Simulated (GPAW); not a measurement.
# Core-hole calculation of the O K edge in ScHO2 (R-3m), part 2 of 3

Aim: the near-edge shape at the O K edge of ScHO2 (R-3m), and what the core hole does to it.

GPAW 26.7.0; X-ray absorption from dipole matrix elements to empty bands, plane-wave PAW LDA.

So far. Step 2 (The field without a hole): The mesh shows a gap of 3.87 eV, so the hole is first treated in a charged cell, without the excited electron. Step 3 (Spectrum without a core hole, O atom 2): Main maxima below 24 eV (height): 1.4 eV (1.39), 3.7 eV (2.23), 6.1 eV (1.10), 11.4 eV (1.94) and 20.9 eV (0.56). A K edge sees empty p states; the first features are O p mixed into the empty d states of the Sc neighbours, and the broad ones above probably into the cations' higher empty bands.

### 5. Spectrum with FCH, O atom 2

The holes are 5.9 Å apart. In GPAW the data set carries the hole's charge, so charge=0 means a charged cell and charge=-1 a neutral one. The excited electron is left out and a uniform background balances the charge. After the field has converged, empty bands are computed with the density fixed and the dipole matrix elements are summed.

Contents of xas.py:

```python
import numpy as np
from ase import Atoms
from ase.parallel import parprint, paropen
from gpaw import GPAW, PW, FermiDirac, Mixer, MixerDif, setup_paths
from gpaw.test import gen
setup_paths.insert(0, '.')
gen('O', name='fch1s', xcname='LDA', corehole=(1, 0, 1), write_xml=True)
from gpaw.mpi import world
world.barrier()

atoms = Atoms('Sc4O8H4',
    cell=[[0, -3.73335248, -4.53092416],
     [-3.23317809, 1.86667624, -4.53092416],
     [3.23317809, 1.86667624, -4.53092416]],
    scaled_positions=[[0, 0, 0],
     [0.5, 0.5, 0],
     [0.5, 0, 0.5],
     [0, 0.5, 0.5],
     [0.589701, 0.589701, 0.589701],
     [0.089701, 0.089701, 0.589701],
     [0.089701, 0.589701, 0.089701],
     [0.589701, 0.089701, 0.089701],
     [0.410299, 0.410299, 0.410299],
     [0.910299, 0.910299, 0.410299],
     [0.910299, 0.410299, 0.910299],
     [0.410299, 0.910299, 0.910299],
     [0.5, 0.5, 0.5],
     [0, 0, 0.5],
     [0, 0.5, 0],
     [0.5, 0, 0]],
    pbc=True)
atoms.calc = calc = GPAW(legacy_gpaw=True, mode=PW(500, force_complex_dtype=True), xc='LDA', setups={4: 'fch1s'},
    kpts={'size': (4, 4, 4), 'gamma': True}, occupations=FermiDirac(0.02),
    charge=0, mixer=Mixer(0.1, 5, 50), maxiter=150,
    convergence={'density': 0.0001, 'eigenstates': 1e-6}, txt='scf.txt')
energy = atoms.get_potential_energy() + calc.get_reference_energy()
ef = calc.get_fermi_level()
out = dict(energy=energy, fermi=ef, forces=atoms.get_forces().tolist())
parprint(f'all-electron energy {energy:.4f} eV, Fermi level {ef:.4f} eV')
ev = np.array([[calc.get_eigenvalues(k, s) for k in range(len(calc.get_ibz_k_points()))] for s in range(calc.get_number_of_spins())])
out['homo'], out['lumo'], out['counts'] = ev[ev < ef].max(), ev[ev > ef].min(), sorted(set((ev < ef).sum((0, 2)).tolist()))
out['filled'] = (ev[:, 0] < ef).sum(1).tolist()

from ase.units import Ha
from gpaw.xas import dipole_matrix_elements
nb = int(calc.get_number_of_electrons() / 2) + 120
top, nb = nb, nb + 8 + nb // 12
nscf = calc.fixed_density(kpts={'size': (5, 5, 5), 'gamma': True}, nbands=nb,
    convergence={'bands': top, 'eigenstates': 5e-3}, maxiter=60, txt='nscf.txt')
cell = atoms.cell.array
ops = [cell.T @ U.T @ np.linalg.inv(cell.T) for U in nscf.wfs.kd.symmetry.op_scc]
filled = [48]  # bands filled in the ground state, by spin
E = np.arange(-6, 34, 0.1)
fwhm = np.interp(E, [4, 25], [0.9, 3.5])
Y, X, zero, highest = 0, 0, 1e9, 1e9
for spin in range(nscf.get_number_of_spins()):
    wfs = nscf.wfs
    mine = wfs.bd.get_slice()  # this rank's bands
    A = dipole_matrix_elements(wfs.setups[4])
    eps = np.zeros((wfs.kd.nibzkpts, nb))
    d = np.zeros((3, A.shape[1], wfs.kd.nibzkpts, nb), complex)
    for kpt in wfs.kpt_u:
        if kpt.s == spin and 4 in kpt.P_ani:
            eps[kpt.k, mine] = kpt.eps_n * Ha
            d[:, :, kpt.k, mine] = (kpt.weight * wfs.nspins / 2) ** 0.5 * np.inner(A, kpt.P_ani[4])
    world.sum(eps)
    world.sum(d)
    T = np.einsum('amkn,bmkn->abkn', d, d.conj()).real
    T = sum(np.einsum('ai,ijkn,bj->abkn', R, T, R) for R in ops) / len(ops)
    empty = np.ones_like(eps, bool) & (np.arange(nb) >= filled[spin])
    zero, highest = min(zero, eps[empty].min()), min(highest, eps[:, top - 1].min())
    lines = [(eps, T, empty)] if spin == 0 else lines + [(eps, T, empty)]
for eps, T, empty in lines:
    f = np.einsum('aakn->akn', T).reshape(3, -1)
    x = eps.ravel() - zero
    w = np.interp(x, E, fwhm) / 2.35482
    g = np.exp(-0.5 * ((E[:, None] - x) / w) ** 2) / (w * (2 * np.pi) ** 0.5)
    Y = Y + (f * empty.ravel()) @ g.T
    X = X + (f * ~empty.ravel()) @ g.T
out.update(E=E.round(2).tolist(), xas=Y.tolist(), xes=X.tolist(), zero=zero, valid=highest - zero, nk=len(eps), nb=nb)
for i in range(0, len(E), 10):
    parprint(f'{E[i]:7.2f}', *(f'{v:10.3e}' for v in Y[:, i]))
import json
with paropen('out.json', 'w') as f:
    json.dump(out, f)
```

Run with:

```sh
> OMP_NUM_THREADS=1 mpirun -n 4 gpaw python xas.py
```

Numbers of over 12 decimals in the logs are rounded to 6 here.

What it wrote:

```text
Input parameters:
  convergence: {density: 0.0001,
                eigenstates: 1e-06}
  kpts: {gamma: True,
         size: (4, 4, 4)}
  maxiter: 150
  mixer: {backend: pulay,
          beta: 0.1,
          method: separate,
          nmaxold: 5,
          weight: 50}
  mode: {ecut: 500.0,
         force_complex_dtype: True,
         name: pw}
  occupations: {fixmagmom: False,
                name: fermi-dirac,
                width: 0.02}
  setups: {4: fch1s}

Initialize ...

[... PAW data sets ...]

Reference energy: -98687.626504  # eV

Spin-paired calculation

[... convergence settings ...]
Symmetries present (total): 2
  [... symmetry matrices ...]

64 k-points: 4 x 4 x 4 Monkhorst-Pack grid + [1/8,1/8,1/8]
24 k-points in the irreducible part of the Brillouin zone
       k-points in crystal coordinates                weights
   0:     0.00000000    0.00000000    0.00000000          1/64
   1:     0.00000000    0.25000000   -0.25000000          2/64
   2:     0.00000000    0.25000000    0.00000000          4/64
   3:     0.00000000    0.25000000    0.25000000          2/64
   4:     0.00000000    0.50000000    0.00000000          2/64
   5:     0.00000000    0.50000000    0.25000000          4/64
   6:     0.00000000    0.50000000    0.50000000          1/64
   7:     0.25000000   -0.25000000   -0.25000000          2/64
   8:     0.25000000    0.00000000   -0.25000000          4/64
   9:     0.25000000    0.00000000    0.00000000          2/64
          ...
  23:     0.50000000    0.50000000    0.50000000          1/64

Wave functions: Plane wave expansion
  Cutoff energy: 500.000 eV
  Number of coefficients (min, max): 4151, 4216
  Pulay-stress correction: 0.000000 eV/Ang^3 (de/decut=0.000000)
  Using FFTW library
  Wavefunction extrapolation:
    Improved wavefunction reuse through dual PAW basis

Occupation numbers: Fermi-Dirac:
  width: 0.0200  # eV

Eigensolver
   Davidson(niter=2)

Densities:
  Coarse grid: 32*32*32 grid
  Fine grid: 64*64*64 grid
  Total Charge: 1.000000

Density mixing:
  Method: separate
  Backend: pulay
  Linear mixing parameter: 0.1
  old densities: 5
  Width of damping distribution: 1.1
  Damping of long wavelength oscillations: 50

[... Hamiltonian set-up ...]
Number of atoms: 16
Number of atomic orbitals: 88
Number of bands in calculation: 62
Number of valence electrons: 96
Bands to converge: occupied

... initialized

Initializing position-dependent things.

Density initialized from atomic densities
Creating initial wave functions:
  62 bands from LCAO basis set

             Sc

         H       H

         O H  Sc O
           O
        Sc      Sc
             O
             H

             O
              O

        O       O

Atomic positions and initial magnetic moments

Positions:
   0 Sc     0.000000    0.000000    0.000000    ( 0.0000,  0.0000,  0.0000)
   1 Sc    -1.616589   -0.933338   -4.530924    ( 0.0000,  0.0000,  0.0000)
   2 Sc     1.616589   -0.933338   -4.530924    ( 0.0000,  0.0000,  0.0000)
   3 Sc     0.000000    1.866676   -4.530924    ( 0.0000,  0.0000,  0.0000)
   4 O     -0.000000    0.000000   -8.015672    ( 0.0000,  0.0000,  0.0000)
   5 O      1.616589    0.933338   -3.484747    ( 0.0000,  0.0000,  0.0000)
   6 O     -1.616589    0.933338   -3.484747    ( 0.0000,  0.0000,  0.0000)
[...]
13 H      1.616589    0.933338   -2.265462    ( 0.0000,  0.0000,  0.0000)
  14 H     -1.616589    0.933338   -2.265462    ( 0.0000,  0.0000,  0.0000)
  15 H      0.000000   -1.866676   -2.265462    ( 0.0000,  0.0000,  0.0000)

Unit cell:
           periodic     x           y           z      points  spacing
  1. axis:    yes    0.000000   -3.733352   -4.530924    32     0.1618
  2. axis:    yes   -3.233178    1.866676   -4.530924    32     0.1618
  3. axis:    yes    3.233178    1.866676   -4.530924    32     0.1618

  Lengths:   5.870877   5.870877   5.870877
  Angles:   66.832115  66.832115  66.832115

Effective grid spacing dv^(1/3) = 0.1711

iter:   1  -158.364587
iter:   2  -151.667014   -0.06  -0.94
iter:   3  -143.139843   +0.38  -1.03
iter:   4  -144.038993   -0.38  -1.37
iter:   5  -144.932064   -0.59  -1.37
iter:   6  -143.542619   -0.46  -1.46
iter:   7  -143.673660   -0.91  -2.03
iter:   8  -143.793837   -1.01  -2.00
iter:   9  -143.953396   -1.11  -1.92
iter:  10  -143.920559   -1.61  -1.84
iter:  11  -143.996603   -1.97  -1.84
iter:  12  -143.566424   -1.22  -1.80
iter:  13  -143.563607   -1.46  -2.15
iter:  14  -143.546645c  -1.67  -2.23
iter:  15  -143.554187c  -2.02  -2.65
iter:  16  -143.551327c  -2.70  -2.75
iter:  17  -143.550127c  -2.50  -2.83
iter:  18  -143.547698c  -3.21  -2.83
iter:  19  -143.547744c  -3.71  -3.03
iter:  20  -143.547610c  -3.65  -3.15
iter:  21  -143.547547c  -3.63  -3.35
iter:  22  -143.547455c  -4.18  -3.60
iter:  23  -143.547419c  -4.94  -3.87
iter:  24  -143.547399c  -5.18  -3.95
iter:  25  -143.547401c  -5.57  -4.15c
iter:  26  -143.547397c  -6.14c -4.31c

Converged after 26 iterations.

Dipole moment: (-0.000000, 0.000000, -0.136668) |e|*Ang

Energy contributions relative to reference atoms: (reference = -98687.626504)

Kinetic:        +57.042020
Potential:      -94.042898
External:        +0.000000
XC:            -107.154405
Entropy (-ST):   -0.000000
Local:           +0.607886
SIC:             +0.000000
--------------------------
Free energy:   -143.547397
Extrapolated:  -143.547397

Showing only first 2 kpts
 Kpt  Band  Eigenvalues  Occupancy
  0    46      2.35394    2.00000
  0    47      2.71800    2.00000
  0    48      6.50741    0.00000
  0    49      6.50741    0.00000

  1    46      2.03059    2.00000
  1    47      2.78949    2.00000
  1    48      6.83302    0.00000
[...]
Fermi level: 3.67781

Gap: 3.718 eV
Transition (v -> c):
  (s=0, k=1, n=47, [0.00, 0.25, -0.25]) -> (s=0, k=0, n=48, [0.00, 0.00, 0.00])
Direct/indirect transitions are different
Direct gap: 3.789 eV
Transition at: (s=0, k=0, n=47, [0.00, 0.00, 0.00])

Forces in eV/Ang:
  0 Sc    0.00000   -0.00000   -0.07821
  1 Sc    1.56979    0.90632   -0.97904
  2 Sc   -1.56979    0.90632   -0.97904
  3 Sc    0.00000   -1.81264   -0.97904
  4 O     0.00000   -0.00001   -0.29728
  5 O    -0.19272   -0.11127   -0.52774
  6 O     0.19272   -0.11127   -0.52774
[...]
13 H     0.02334    0.01347   -0.03976
 14 H    -0.02334    0.01347   -0.03976
 15 H     0.00000   -0.02695   -0.03976
Scalar-relativistic atomic LDA calculation for O (Oxygen, Z=8)
Core hole in 1s state (1s occupation: 1.0)
300 radial gridpoints.
|------------------------------------------------|
|------------------------------------------------|
[... the atom generator's iteration count ...]

Energy contributions:
-------------------------
Kinetic:      +54.046737
XC:            -5.876031
Potential:   -102.458324
-------------------------
Total:        -54.287618

state      eigenvalue         ekin         rmax
-----------------------------------------------
1s^1.0 :   -21.731873    30.611423        0.127
2s^2.0 :    -1.594915     4.066245        0.801
2p^4.0 :    -1.067100     3.825706        0.682
-----------------------------------------------
(units: Bohr and Hartree)

Generating PAW setup
Kinetic energy of the core from tauc = 30.636371
Cutoffs:
rc(s)=1.300
rc(p)=1.130
rc(d)=1.170
rc(vbar)=1.300
rc(comp)=1.260
rc(nct)=1.300

Kinetic energy of the core states: 30.611423
Charge: 1.0
Core electrons: 1.0
Valence electrons: 6.0
Pseudo-core charge: 0.000198
Shape function alpha=6.299
Pseudo-electron charge 5.280306
state    eigenvalue         norm
--------------------------------
2s(2) :    -1.594915     1.065643
*s    :    -0.594915
2p(4) :    -1.067100     0.787205
*p    :    -0.067100
*d    :     0.000000
--------------------------------

Diagonalizing with gridspacing h=0.050

state   all-electron     PAW
-------------------------------
2s:      -1.594915    -1.596334
2p:      -1.067100    -1.073375
*d:                   -0.060686
*f:                   -0.013559
-------------------------------
all-electron energy -98831.1739 eV, Fermi level 3.6778 eV
[...]
31.00  5.738e-05  5.738e-05  5.910e-05
  32.00  4.708e-05  4.708e-05  6.440e-05
  33.00  4.189e-05  4.189e-05  6.336e-05
```

Elapsed: 2.3 min, on 4 MPI ranks of AMD EPYC 7R13 (Zen 3), shared host; peak memory 0.56 GiB.

The O K spectrum, O atom 2, full core hole (charged cell) (energy from the lowest empty level; intensity scaled to a mean of 1 over the first 20 eV; polarised curves are means over the symmetry-equivalent atoms):

```csv
E (eV),isotropic,ε ⊥ c,ε ∥ c
-2.0,0.00,0.00,0.00
-1.5,0.00,0.00,0.00
-1.0,0.00,0.00,0.00
-0.5,0.08,0.06,0.12
0.0,0.55,0.43,0.80
0.5,1.15,1.00,1.45
1.0,1.35,1.45,1.16
1.5,1.00,1.19,0.63
2.0,0.51,0.55,0.43
2.5,0.88,0.88,0.87
3.0,2.09,2.42,1.44
3.5,1.77,2.21,0.88
4.0,0.62,0.71,0.43
4.5,0.50,0.42,0.65
5.0,0.89,0.79,1.09
5.5,1.28,1.26,1.32
6.0,1.35,1.43,1.19
6.5,1.21,1.23,1.19
7.0,1.21,1.10,1.42
7.5,1.30,1.03,1.84
8.0,1.51,0.89,2.74
8.5,1.85,0.78,3.99
9.0,1.99,0.79,4.40
9.5,1.77,0.86,3.61
10.0,1.46,0.89,2.59
10.5,1.26,0.93,1.92
11.0,1.15,1.00,1.45
11.5,1.07,1.06,1.10
12.0,0.98,1.03,0.89
12.5,0.85,0.90,0.75
13.0,0.71,0.75,0.63
13.5,0.63,0.67,0.54
14.0,0.63,0.69,0.50
14.5,0.67,0.76,0.50
15.0,0.72,0.82,0.51
15.5,0.73,0.84,0.52
16.0,0.70,0.79,0.51
16.5,0.62,0.68,0.51
17.0,0.52,0.54,0.50
17.5,0.45,0.43,0.49
18.0,0.42,0.40,0.47
18.5,0.44,0.44,0.45
19.0,0.49,0.52,0.42
19.5,0.54,0.61,0.41
20.0,0.59,0.68,0.41
20.5,0.62,0.72,0.42
21.0,0.63,0.73,0.44
21.5,0.63,0.72,0.45
22.0,0.62,0.71,0.45
22.5,0.63,0.72,0.44
23.0,0.64,0.74,0.43
23.5,0.65,0.77,0.42
24.0,0.67,0.80,0.40
24.5,0.69,0.83,0.39
25.0,0.71,0.88,0.39
25.5,0.75,0.93,0.39
26.0,0.80,1.00,0.41
26.5,0.86,1.07,0.43
27.0,0.92,1.15,0.46
27.5,0.98,1.22,0.49
28.0,1.02,1.27,0.53
28.5,1.04,1.28,0.57
29.0,1.04,1.25,0.63
29.5,1.01,1.18,0.69
30.0,0.97,1.08,0.76
30.5,0.92,0.97,0.83
31.0,0.87,0.86,0.89
31.5,0.83,0.78,0.94
32.0,0.80,0.71,0.97
```

Main maxima below 24 eV (height): 1.0 eV (1.35), 3.2 eV (2.25), 5.8 eV (1.37), 8.9 eV (2.00) and 15.4 eV (0.73). 

The hole costs E(hole) − E(ground) = 528.97 eV, and the lowest empty level of the hole cell on the spectrum's mesh lies at 6.51 eV, which puts the zero at 535.48 eV. One term is added: -8.83 eV, since the hole is spin-paired here and a spin-polarised one costs that much less in the free atom (computed apart). The photon energy is then 526.65 eV. The functional and the charged cell's background leave an error in such absolute values: in the free atom LDA prices this hole 4.1 eV below PBE (computed apart), and PBE is itself good to a few eV.

### 6. Reference energy of the supercell

The cell and mesh change for the next run, so it gets a reference energy of its own.

Contents of scf.py:

```python
import numpy as np
from ase import Atoms
from ase.parallel import parprint, paropen
from gpaw import GPAW, PW, FermiDirac, Mixer, MixerDif, setup_paths
from gpaw.test import gen
setup_paths.insert(0, '.')
gen('O', name='nch1s', xcname='LDA', corehole=(1, 0, 0), write_xml=True)
from gpaw.mpi import world
world.barrier()

atoms = Atoms('Sc2O4H2',
    cell=[[-1.61658904, 2.80001436, 0],
     [1.61658904, 2.80001436, 0],
     [0, -1.86667624, -9.06184831]],
    scaled_positions=[[0, 0, 0],
     [0.5, 0.5, 0.5],
     [0.7948505, 0.7948505, 0.3845515],
     [0.2948505, 0.2948505, 0.8845515],
     [0.7051495, 0.7051495, 0.1154485],
     [0.2051495, 0.2051495, 0.6154485],
     [0.75, 0.75, 0.25],
     [0.25, 0.25, 0.75]],
    pbc=True)
atoms.calc = calc = GPAW(legacy_gpaw=True, mode=PW(500, force_complex_dtype=True), xc='LDA', setups={2: 'nch1s'},
    kpts={'size': (6, 6, 6), 'gamma': True}, occupations=FermiDirac(0.02),
    charge=0, mixer=Mixer(0.1, 5, 50), maxiter=150,
    convergence={'density': 0.0001, 'eigenstates': 1e-6}, txt='scf.txt')
energy = atoms.get_potential_energy() + calc.get_reference_energy()
ef = calc.get_fermi_level()
out = dict(energy=energy, fermi=ef, forces=atoms.get_forces().tolist())
parprint(f'all-electron energy {energy:.4f} eV, Fermi level {ef:.4f} eV')
ev = np.array([[calc.get_eigenvalues(k, s) for k in range(len(calc.get_ibz_k_points()))] for s in range(calc.get_number_of_spins())])
out['homo'], out['lumo'], out['counts'] = ev[ev < ef].max(), ev[ev > ef].min(), sorted(set((ev < ef).sum((0, 2)).tolist()))
out['filled'] = (ev[:, 0] < ef).sum(1).tolist()
import json
with paropen('out.json', 'w') as f:
    json.dump(out, f)
```

Run with:

```sh
> OMP_NUM_THREADS=1 mpirun -n 4 gpaw python scf.py
```

What it wrote:

```text
Input parameters:
  convergence: {density: 0.0001,
                eigenstates: 1e-06}
  kpts: {gamma: True,
         size: (6, 6, 6)}
  maxiter: 150
  mixer: {backend: pulay,
          beta: 0.1,
          method: separate,
          nmaxold: 5,
          weight: 50}
  mode: {ecut: 500.0,
         force_complex_dtype: True,
         name: pw}
  occupations: {fixmagmom: False,
                name: fermi-dirac,
[...]
--------------------------------
2s(2) :    -0.872866     1.079797
*s    :     0.127134
2p(4) :    -0.337925     0.876472
*p    :     0.662075
*d    :     0.000000
--------------------------------

Diagonalizing with gridspacing h=0.050

state   all-electron     PAW
-------------------------------
2s:      -0.872866    -0.873954
2p:      -0.337925    -0.341740
*d:                    0.050276
*f:                    0.077289
-------------------------------
all-electron energy -49680.0738 eV, Fermi level 3.4073 eV
[key lines of the parts left out:]
Converged after 27 iterations.
Dipole moment: (0.000000, 0.000000, -0.000000) |e|*Ang
Free energy:    -60.927192
Fermi level: 3.40732
```

The job ended after 33 s (4 MPI ranks; peak memory 0.24 GiB; 2.2 min of CPU time).

[end of part 2 of 3]

[Banner, clock and machine lines of the logs are left out without a mark of their own.]

[Logs are printed without paths, hosts, clocks, repeated set-up lines and the standing remarks that a program may print on its own settings, such as how far it seeks lower states.]

[Hosts, paths, dates, database ids (printed as entryN), source tags and the programs' standing remarks are cut or masked in the printed files.]

[Lists of maxima count a maximum above −3 eV only where it reaches 4 % of the highest in the window and stands out from its surroundings by 2 % of it (1.5 % where it reaches 55 %); shoulders and weaker maxima are passed over, and of the rest the first, up to two pre-edge ones and the few strongest are named.]
